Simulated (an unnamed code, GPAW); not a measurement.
# Optical response of a layer of PtSe2 (model structure)

Aim: how much light one layer of PtSe2 (model structure) absorbs, and at which energies. The cell was made here by substitution or stacking, whether or not such a phase is known. The cell is first relaxed with the unnamed code.

Method: DFT, PBE, plane-wave PAW (GPAW data sets), scalar-relativistic, RPA, optical limit, in GPAW 26.7.0.

Report form: the programs' logs are mostly left out.

### 1. The starting structure

The cell holds 3 atoms: 1 Pt and 2 Se. Cell: a = 3.695 Å, b = 3.695 Å, c = 28.592 Å, α = 90.0°, β = 90.0°, γ = 120.0°. All Te replaced by Se in a single layer of Te2Pt. Vacuum lies along c. The height across the vacuum is the one that the program set for its solve, not the one typed.

### 2. Relaxation

Spectra hang on bond lengths, so the cell is first brought to its minimum.

This step: DFT, PBE, plane-wave PAW, default files, scalar-relativistic, relaxation (unnamed code).

The input, input.yaml:

```yaml
crystal:
  lattice:
    - [3.6946504886, -2.9e-09, 0.0]
    - [-1.8473252418, 3.1996611827, 0.0]
    - [0.0, 0.0, 18.6005]
  atoms:
    - { symbol: Pt, position: [0.3333333333, 0.6666666667, 0.5] }
    - { symbol: Se, position: [0.0, 0.0, 0.56440672] }
    - { symbol: Se, position: [0.6666666667, 0.3333333333, 0.43559328] }
  periodic: [true, true, false]
kpoints:
  mp_grid: { grid: [7, 7, 1] }
scf:
  occupations: { method: fermi_dirac, width: 0.05 }
hamiltonian:
  xc: pbe
output:
  forces: true
  stress: true
  write_density: true
  write_potential: true
  elf: true
  volumetric_format: npy
relax:
  f_tol: 0.02
  max_steps: 50
  cell: {}
```

Started as:

```console
$ dft run input.yaml --threads 1 --pin off --max-ram 4096MiB --backend cpu --events-out ev --progress --plain --runs-dir out
```

Run time: 24 s. Hardware: 1 thread of Intel Xeon Platinum 8375C at 2.90GHz (Ice Lake), shared host; peak memory 0.6 GiB.

With the open boundary the program solves in a cell lengthened to 28.6 Å along the normal; volumes below are of that cell.

Relaxation path:

```csv
step,energy less that of the first step (eV),largest force component (eV/Å),volume (Å³)
1,0.0000,1.8225,338.00
2,-0.1990,0.7770,343.36
3,-0.2589,0.0974,347.66
4,-0.2597,0.0045,347.91
5*,-0.2601,0.0043,347.91
```

Relaxation steps marked * repeat the geometry before them on a plane-wave basis chosen anew for their cell, so energy and pressure can jump there.

Forces are held to the 12 operations that the run works with; a distortion that breaks them can't arise in this run.

```csv
cell as run,before,after,change
a (Å),3.695,3.748,+1.5 %
b (Å),3.695,3.748,+1.5 %
```

The atoms that moved most (Å, along periodic axes as changes of fractional coordinates times the final cell, across vacuum about the mean position):

```csv
atom,dx,dy,dz,length
Se2,0.000,0.000,0.109,0.109
Se3,0.000,0.000,-0.109,0.109
```

Final coordinates:

```xyz
3
Lattice="3.7484 0.0000 0.0000 -1.8742 3.2462 0.0000 0.0000 0.0000 28.5920" Properties=species:S:1:pos:R:3
Pt    0.0000    2.1642    9.3003
Se    0.0000    0.0000   10.6076
Se    1.8742    1.0821    7.9929
```

The relaxation ends with a largest force component of 0.0043 eV/Å.

### 3. Ground state

The self-consistent density comes first; it also tells whether there is a gap, which decides the occupations and the need for a Drude term.

This step: DFT, PBE, plane-wave PAW (GPAW data sets), scalar-relativistic, ground state (GPAW 26.7.0).

The cell differs from the one that the last finished run ended in (c 28.592 → 18.601 Å).

The input, gs.py:

```python
from ase import Atoms
from ase.dft.bandgap import bandgap
from gpaw import GPAW, PW, FermiDirac

atoms = Atoms(['Pt', 'Se', 'Se'],
              cell=[[3.748426024034, -0.000000002893, 0.000000000000],
                    [-1.874213009511, 3.246232162467, 0.000000000000],
                    [0.000000000000, 0.000000000000, 18.600500000000]],
              scaled_positions=[[0.333333333333, 0.666666666667, 0.500000000000],
                                [0.000000000000, 0.000000000000, 0.570287143900],
                                [0.666666666667, 0.333333333333, 0.429712856100]],
              pbc=[True, True, False])
atoms.calc = GPAW(mode=PW(500), xc='PBE', kpts={'size': (7, 7, 1), 'gamma': True},
                  occupations=FermiDirac(0.05), maxiter=150, txt='gs.txt')
print('energy (eV)', atoms.get_potential_energy())
print('Fermi level (eV)', atoms.calc.get_fermi_level())
print('valence electrons', atoms.calc.get_number_of_electrons())
print('gap (eV)', bandgap(atoms.calc, output=None)[0])
print('direct gap (eV)', bandgap(atoms.calc, direct=True, output=None)[0])
atoms.calc.write('gs.gpw')
```

Started as:

```console
$ OMP_NUM_THREADS=1 python gs.py
```

Numbers from this step:

```
energy                 : -14.57 eV
Fermi energy           : -1.491 eV
gap on the k-mesh      : 1.507 eV
direct gap on the mesh : 1.678 eV
electrons              : 28
```

There is a gap, 1.51 eV on this mesh (points off the mesh can give less), so no carriers' term is needed.

### 4. Bands for the response

At the fixed density, many empty bands are solved on the mesh of the response, since the spectrum sums over them.

This step: DFT, PBE, plane-wave PAW (GPAW data sets), scalar-relativistic, bands at fixed density (GPAW 26.7.0).

The input, nscf.py:

```python
from ase.dft.bandgap import bandgap
from gpaw import GPAW, FermiDirac

calc = GPAW('gs.gpw').fixed_density(kpts={'size': (18, 18, 1), 'gamma': True}, nbands=58, convergence={'bands': 52},
                                    occupations=FermiDirac(0.001), txt='nscf.txt')
print('gap (eV)', bandgap(calc, output=None)[0])
print('direct gap (eV)', bandgap(calc, direct=True, output=None)[0])
print('top band over the Fermi level (eV)', min(calc.get_eigenvalues(kpt=k)[51] for k in range(len(calc.get_ibz_k_points()))) - calc.get_fermi_level())
calc.write('full.gpw', mode='all')
```

Started as:

```console
$ OMP_NUM_THREADS=1 python nscf.py
```

This step gave:

```
gap on the k-mesh      : 1.360 eV
direct gap on the mesh : 1.484 eV
```

### 5. Dielectric function, RPA

Transitions between filled and empty bands, summed over the zone, give the optical response, so mesh, band count and broadening shape it.

The induced potential is part of this response.

This step: DFT, PBE, plane-wave PAW (GPAW data sets), scalar-relativistic, RPA, optical limit (GPAW 26.7.0).

The input, df.py:

```python
from gpaw.response.df import DielectricFunction

df = DielectricFunction('full.gpw', frequencies={'type': 'nonlinear', 'domega0': 0.03, 'omega2': 8},
                        ecut=30,
                        eta=0.15,
                        nbands=52,
                        truncation='2D',
                        txt='df.txt')
for direction in ['x', 'z']:
    df.get_polarizability(xc='RPA', direction=direction, filename=f'df_{direction}.csv')
```

Started as:

```console
$ OMP_NUM_THREADS=1 python df.py
```

Numbers from this step:

- static polarisability along x: 7.239 Å
- strongest absorbance peak: 6.406 eV
- peak absorbance: 15.58 %

Some rows of df_x.csv (energy; Re and Im without local fields; Re and Im with them):

```text
0.000000, 8.009584, 0.000000, 7.239448, 0.000000
0.460735, 8.355757, 0.246868, 7.543135, 0.216366
0.943989, 9.816137, 0.820645, 8.820763, 0.715933
1.451455, 14.296483, 5.897781, 12.733332, 5.092546
1.984998, 3.573612, 12.314775, 3.540587, 10.829838
2.546682, 1.357345, 8.252174, 1.696154, 7.030838
3.138794, -1.157562, 5.561635, -0.548383, 5.328881
3.763875, -1.326068, 4.234450, -0.954785, 4.259830
4.424758, -0.463752, 2.210811, -0.402255, 2.276226
5.124608, 0.264940, 2.069853, 0.164693, 2.105803
5.866977, 1.404805, 3.651921, 1.370694, 3.313243
6.655862, -1.677597, 3.612229, -1.610138, 3.643092
7.495775, -1.837413, 1.619690, -1.969127, 1.611230
8.391833, -0.918663, 0.950367, -1.048953, 0.841112
9.349861, -0.204582, 1.165128, -0.367068, 0.914063
10.376517, -0.369793, 1.255587, -0.385283, 0.965664
11.479449, -0.673568, 1.414904, -0.515355, 1.127948
12.667487, -1.060908, 1.177000, -0.773833, 1.078427
13.950874, -0.890033, 0.826859, -0.663173, 0.653616
```

Values under the direct gap are tails of Lorentzian lines. Absorbance of the free sheet, E ∥ x against photon energy; read off at these points:

```csv
photon energy (eV),"absorbance of the free sheet, E ∥ x (%)"
0.00,0
0.50,0.0765
1.00,0.528
1.50,5.74
2.00,12.0
2.50,9.96
2.82,11.3
3.00,10.0
3.50,9.71
4.00,7.49
4.50,6.16
5.00,6.45
5.50,6.19
6.00,12.2
6.39,15.6
6.50,15.3
7.00,12.3
7.50,7.09
8.00,5.21
8.50,4.17
9.00,4.11
9.50,5.70
10.00,5.94
10.50,6.02
11.00,7.32
11.50,7.54
12.00,7.09
12.34,9.27
12.50,8.69
13.00,6.95
13.50,5.53
14.00,5.44
14.50,4.98
```

The Im polarisability per area has structure finer than the step of the table below, so its rows give means over 0.5 eV, whole bins alone (the curve runs from 0 to 15.0 eV). Peaks (eV: height): E ∥ x 1.80: 11.9, 6.39: 4.57; E ∥ z 3.81: 0.0649, 12.59: 0.272, 13.77: 0.268.

Values under the direct gap are tails of Lorentzian lines. Table of Im polarisability per area by photon energy; means over each step:

```csv
photon energy (eV),E ∥ x (Å),E ∥ z (Å)
0.5,0.252,9.2e-4
1.0,0.942,0.00239
1.5,6.53,0.00829
2.0,10.3,0.0316
2.5,6.95,0.0492
3.0,6.01,0.0377
3.5,4.63,0.0494
4.0,3.33,0.0600
4.5,2.31,0.0306
5.0,2.12,0.0341
5.5,2.07,0.0833
6.0,3.65,0.106
6.5,4.15,0.106
7.0,2.97,0.113
7.5,1.67,0.131
8.0,1.08,0.121
8.5,0.817,0.128
9.0,0.771,0.143
9.5,0.966,0.132
10.0,0.984,0.136
10.5,0.984,0.158
11.0,1.12,0.164
11.5,1.09,0.161
12.0,1.04,0.199
12.5,1.19,0.256
13.0,0.907,0.224
13.5,0.697,0.245
14.0,0.643,0.254
14.5,0.570,0.247
```

Table of Re polarisability per area by photon energy:

```csv
photon energy (eV),E ∥ x (Å),E ∥ z (Å)
0.0,7.24,0.382
0.5,7.60,0.383
1.0,9.09,0.388
1.5,12.7,0.400
2.0,3.27,0.409
2.5,1.87,0.391
3.0,-0.438,0.382
3.5,-0.304,0.399
4.0,-1.16,0.376
4.5,-0.270,0.372
5.0,0.144,0.426
5.5,1.06,0.430
6.0,1.15,0.420
6.5,-1.03,0.395
7.0,-1.85,0.407
7.5,-1.96,0.386
8.0,-1.35,0.376
8.5,-0.955,0.404
9.0,-0.534,0.379
9.5,-0.375,0.382
10.0,-0.347,0.395
10.5,-0.333,0.401
11.0,-0.316,0.398
11.5,-0.523,0.413
12.0,-0.389,0.437
12.5,-0.720,0.417
13.0,-0.809,0.360
13.5,-0.731,0.411
14.0,-0.662,0.361
14.5,-0.630,0.369
```

### 6. Outcome

```
static polarisability along x : 7.24 Å
strongest absorbance peak     : 6.41 eV
peak absorbance               : 15.6 %
```

What this shows: At this level (PBE, RPA) the PtSe2 sheet has a static in-plane polarisability of 7.24 Å and absorbs 9.4 % of green light at normal incidence. In the base run the highest peak of the absorbance is 15.6 % of normally incident light, at 6.41 eV (E ∥ x, up to 15 eV). On the mesh the gap is 1.36 eV and the least direct gap 1.48 eV, so on this mesh the band edges lie at different points. Excitons and phonon-assisted transitions are missing; PBE gaps are as a rule too small, which pulls the onset down and the polarisability up. Spin-orbit coupling is left out although heavy atoms are present. The sum runs over mesh points, so small or evenly spaced maxima can still be ripples of the mesh. GPAW gives the polarisability directly, with the Coulomb interaction cut off across the sheet. In this version of GPAW the matrix elements of the optical limit are incomplete, which can lower ε − 1 by up to a tenth where first-row anions or d states rule, and shift it by more in d metals.

[Machine, clock and banner lines and Python warnings are left out of the logs.]

[Logs are printed without paths, hosts, clocks, repeated set-up lines and the standing remarks that a program may print on its own settings, such as how far it seeks lower states.]

[Hosts, paths, dates, database ids (printed as entryN), source tags and the programs' standing remarks are cut or masked in the printed files.]
